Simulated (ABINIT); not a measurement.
# Li2HN (R3m): G0W0 in ABINIT against the bands in the screening, part 2 of 2

How does the gap of Li2HN (R3m) converge in the bands in the screening?

ABINIT 10.8.3; PBEsol and many-body steps on it, plane waves. Known limits of the many-body steps: not at the basis limit; coarse k mesh.

So far. Step 2 (Screening, 4×4×4 mesh, 14 bands, screening to 106.1 eV): Local fields lower ε∞ by 11 %. On a Γ-centred mesh this coarse the value itself is usually too large, while a short band sum pulls it down. Step 3 (14 bands): The gap on the mesh goes from 2.41 eV to 4.07 eV, a correction of +1.66 eV.

**5. 25 bands**

This step: G0W0 on PBEsol, plane waves, norm-conserving pseudopotentials.

run.abi reads:

```
acell 3*1.0 Angstrom
rprim 
  1.801550854310 1.040125870694 3.032341226900
  -1.801550854310 1.040125870694 3.032341226900
  0.000000000000 -2.080251741389 3.032341226900
ntypat 3
znucl 3 1 7
natom 4
typat 1 1 2 3
xred 
  0.282210000000 0.282210000000 0.282210000000
  0.747246000000 0.747246000000 0.747246000000
  0.088517000000 0.088517000000 0.088517000000
  0.975026000000 0.975026000000 0.975026000000
pp_dirpath "pseudos"
pseudos "Li.upf, H.upf, N.upf"
ecut 36
ngkpt 4 4 4
nshiftk 1
shiftk 0 0 0
kptopt 1
chksymbreak 0
istwfk *1
occopt 1
irdwfk 1
optdriver 4
nband 25
gwcalctyp 0
ecutsigx 36
symsigma 1
nkptgw 1
kptgw 
  0.0000000000 0.0000000000 0.0000000000
bdgw 
  5 8
ecuteps 3.9
irdscr 1
ppmodel 1
indata_prefix "in"
outdata_prefix "out"
tmpdata_prefix "tmp"
```

Command:

```
OMP_NUM_THREADS=1 mpirun -n 4 abinit run.abi > log
```

Log:

```text
.Version 10.8.3 of ABINIT. v10.8.2 released Aug 2026.

 Symmetries : space group R3 m (#160); Bravais hR (rhombohedral)
[... echo of the input left out ...]
== DATASET  1 ==================================================================
-   mpi_nproc: 4, omp_nthreads: 1 (-1 if OMP is not activated)

--- !DatasetInfo
iteration_state: {dtset: 1, }
dimensions: {natom: 4, nkpt: 13, mband: 25, nsppol: 1, nspinor: 1, nspden: 1, mpw: 2393, }
cutoff_energies: {ecut:  36.0, pawecutdg:  -1.0, }
electrons: {nelect:   1.20000000E+01, charge:   0.00000000E+00, occopt:   1.00000000E+00, tsmear:   1.00000000E-02, }

 SIGMA: Calculation of the GW corrections

 Based on a program developped by R.W. Godby, V. Olevano, G. Onida, and L. Reining.
 Incorporated in ABINIT by V. Olevano, G.-M. Rignanese, and M. Torrent.
.Using double precision arithmetic ; gwpc =  8

[... cell and pseudopotentials left out ...]
--------------------------------------------------------------------------------

 ==== K-mesh for the wavefunctions ====
 Number of points in the irreducible wedge :    13
[... list of points left out ...]
 Together with  6 symmetry operations and time-reversal symmetry
 yields    64 points in the full Brillouin Zone.

 ==== Q-mesh for screening function ====
 Number of points in the irreducible wedge :    13
[... list of points left out ...]
 Together with  6 symmetry operations and time-reversal symmetry
 yields    64 points in the full Brillouin Zone.

 vcoul_init : cutoff-mode = AUXILIARY_FUNCTION
 q-points for optical limit:   1
     1)      0.000010    0.000020    0.000030
 setmesh: FFT mesh size selected  =    40x   40x   40
          total number of points  =        64000

 Number of electrons calculated from density =   12.0000; Expected =   12.0000
[...]
number of k-points in IBZ                          13
 number of q-points in IBZ                          13
 number of symmetry operations                       6
 number of k-points in BZ                           64
 number of q-points in BZ                           64
 number of frequencies for dSigma/dE                 9
 frequency step for dSigma/dE [eV]                0.25
 number of omega for Sigma on real axis              0
 max omega for Sigma on real axis  [eV]           0.00
 zcut for avoiding poles [eV]                     0.10

 EPSILON^-1 parameters (SCR file):
 dimension of the eps^-1 matrix on file             71
 dimension of the eps^-1 matrix used                71
 number of plane-waves for wavefunctions          2373
 number of bands                                    25
 number of q-points in IBZ                          13
 number of frequencies                               2
 number of real frequencies                          1
 number of imag frequencies                          1

 matrix elements of self-energy operator (all in [eV])

 Perturbative Calculation

--- !SelfEnergy_ee
iteration_state: {dtset: 1, }
kpoint     : [   0.000,    0.000,    0.000, ]
spin       : 1
KS_gap     :    2.408
QP_gap     :    3.894
Delta_QP_KS:    1.486
data: !SigmaeeData |
     Band     E0 <VxcDFT>   SigX SigC(E0)      Z dSigC/dE  Sig(E)    E-E0       E
        5   1.344 -15.942 -19.982   3.534   0.774  -0.291 -16.334  -0.392   0.952
        6   1.344 -15.942 -19.982   3.534   0.774  -0.291 -16.334  -0.392   0.952
        7   3.753 -10.253  -5.816  -3.104   0.820  -0.219  -9.159   1.094   4.846
        8   8.129  -9.332  -4.079  -3.468   0.827  -0.210  -7.857   1.475   9.603

== END DATASET(S) ==============================================================
================================================================================

 -outvars: echo values of variables after computation  --------
           etotal      0.0000000000E+00
            nband          25
             nkpt          13
          spgroup         160
 [... the other variables as echoed above ...]

 Calculation completed.
```

Run time: 2.4 s. Hardware: 4 MPI ranks of Arm Neoverse V1, shared host; peak memory 0.13 GiB.

This step gave:

| Quantity | Value |
| --- | --- |
| G0W0 gap on the points computed | 3.894 eV |
| starting gap on the mesh | 2.408 eV |
| k of the valence top | 0, 0, 0 |
| k of the conduction bottom | 0, 0, 0 |
| Z at the valence top | 0.774 |
| Z at the conduction bottom | 0.82 |
| least direct G0W0 gap on the computed points | 3.894 eV |

Against the run before, the gap moves by −0.177 eV.

**6. Screening, 4×4×4 mesh, 51 bands, screening to 106.1 eV**

This step: RPA screening on PBEsol, plane waves, norm-conserving pseudopotentials.

Changes to run.abi since step 5:

```diff
@@ -25,15 +25,8 @@
 irdwfk 1
-optdriver 4
-nband 25
-gwcalctyp 0
-ecutsigx 36
-symsigma 1
-nkptgw 1
-kptgw 
-  0.0000000000 0.0000000000 0.0000000000
-bdgw 
-  5 8
+optdriver 3
+nband 51
 ecuteps 3.9
-irdscr 1
-ppmodel 1
+inclvkb 2
+awtr 1
+symchi 1
 indata_prefix "in"
```

Log:

```text
.Version 10.8.3 of ABINIT. v10.8.2 released Aug 2026.

 Symmetries : space group R3 m (#160); Bravais hR (rhombohedral)
[... echo of the input left out ...]
== DATASET  1 ==================================================================
-   mpi_nproc: 4, omp_nthreads: 1 (-1 if OMP is not activated)

--- !DatasetInfo
iteration_state: {dtset: 1, }
dimensions: {natom: 4, nkpt: 13, mband: 51, nsppol: 1, nspinor: 1, nspden: 1, mpw: 2393, }
cutoff_energies: {ecut:  36.0, pawecutdg:  -1.0, }
[...]
--------------------------------------------------------------------------------
[... chi0 elements left out ...]
 For q-point:  0.000010 0.000020 0.000030
  dielectric constant =   3.6339
  dielectric constant without local fields =   4.1412

  Average fulfillment of the sum rule on Im[epsilon] for q-point    1 :     63.30  [%]
[... wings left out ...]
  q-point number  2        q = ( 0.250000, 0.000000, 0.000000) [r.l.u.]
--------------------------------------------------------------------------------
[... chi0 elements left out ...]
  Average fulfillment of the sum rule on Im[epsilon] for q-point    2 :     76.71  [%]

 [... 11 further q-points ...]
```

Elapsed: 8.8 s, on 4 MPI ranks; peak memory 0.52 GiB; 35 s of CPU time.

Numbers from this step:

- ε∞ with local fields, on this mesh, along the program's q direction: 3.634
- the same without local fields: 4.141
- plasma frequency: 22.03 eV
- plane waves in the screening matrix: 71

**7. 51 bands**

This step: G0W0 on PBEsol, plane waves, norm-conserving pseudopotentials.

Changes to run.abi since step 6:

```diff
@@ -25,8 +25,15 @@
 irdwfk 1
-optdriver 3
-nband 51
+optdriver 4
+nband 25
+gwcalctyp 0
+ecutsigx 36
+symsigma 1
+nkptgw 1
+kptgw 
+  0.0000000000 0.0000000000 0.0000000000
+bdgw 
+  5 8
 ecuteps 3.9
-inclvkb 2
-awtr 1
-symchi 1
+irdscr 1
+ppmodel 1
 indata_prefix "in"
```

Log:

```text
.Version 10.8.3 of ABINIT. v10.8.2 released Aug 2026.

 Symmetries : space group R3 m (#160); Bravais hR (rhombohedral)
[... echo of the input left out ...]
== DATASET  1 ==================================================================
-   mpi_nproc: 4, omp_nthreads: 1 (-1 if OMP is not activated)

--- !DatasetInfo
iteration_state: {dtset: 1, }
dimensions: {natom: 4, nkpt: 13, mband: 25, nsppol: 1, nspinor: 1, nspden: 1, mpw: 2393, }
cutoff_energies: {ecut:  36.0, pawecutdg:  -1.0, }
[...]
6   1.344 -15.942 -19.982   3.557   0.776  -0.289 -16.317  -0.375   0.969
        7   3.753 -10.253  -5.816  -3.185   0.822  -0.217  -9.225   1.028   4.781
        8   8.129  -9.332  -4.079  -3.557   0.827  -0.209  -7.930   1.402   9.530

== END DATASET(S) ==============================================================
================================================================================

 -outvars: echo values of variables after computation  --------
           etotal      0.0000000000E+00
            nband          25
             nkpt          13
          spgroup         160
 [... the other variables as echoed above ...]

 Calculation completed.
```

It took 2.4 s on 4 MPI ranks; peak memory 0.12 GiB; 9.2 s of CPU time.

This step gave:

```
G0W0 gap on the points computed              : 3.812 eV
starting gap on the mesh                     : 2.408 eV
k of the valence top                         : 0, 0, 0
k of the conduction bottom                   : 0, 0, 0
least direct G0W0 gap on the computed points : 3.812 eV
```

Against the run before, the gap moves by −0.082 eV.

**8. Side by side**

Times are wall times on 4 MPI ranks of Arm Neoverse V1, shared host, good to a factor of about two. A run's time includes the screening step that it read.

```csv
run,mesh,bands,screening cutoff (eV),DFT gap (eV),gap on the mesh (eV),direct (eV),ε∞ used,time
14 bands,4×4×4,25,106.1,2.408,4.071,4.071,3.58,5.7 s
25 bands,4×4×4,25,106.1,2.408,3.894,3.894,3.62,7.3 s
51 bands,4×4×4,25,106.1,2.408,3.812,3.812,3.63,11 s
```

**9. Summary of results**

```
14 bands     : 4.071 eV
25 bands     : 3.894 eV
51 bands     : 3.812 eV
known limits : not at the basis limit; coarse k mesh
```

**Reading.** The setting moved: bands in the screening. From 14 bands to 51 bands the gap moves by −0.26 eV. The last step still moves it by −0.082 eV. Bands and screening cutoff are coupled, so a series along one setting does not show full convergence. Bands and cutoff are finite, so the gap is not at the basis limit. The miss can reach some tenths of an eV and take either sign; the mesh is an error of its own. In the G0W0 runs levels were corrected at 1 k point alone, so a gap called «on the mesh» is the least over those, and an edge elsewhere would be missed. The 4×4×4 mesh is coarse for this cell, which bears on the long-range parts of exchange and screening.

[Paths, hosts, dates, memory and timing lines, banners, echoed tables and standing remarks are left out of the program output.]

[Logs are printed without paths, hosts, clocks, repeated set-up lines and the standing remarks that a program may print on its own settings, such as how far it seeks lower states.]

[Runs of the session that timed out or met a known fault of the program may be left out.]

[Hosts, paths, dates, database ids (printed as entryN), source tags and the programs' standing remarks are cut or masked in the printed files.]

[G0W0 gaps are taken among the corrected bands and points alone; a level outside them can change the order at an edge.]

[Where the unnamed code stands beside ABINIT at settings called matched, ABINIT's density can come from a denser mesh and the files from another edition; pairs whose starting gaps differed by over 0.03 eV were left out, so agreement reads better than it is.]
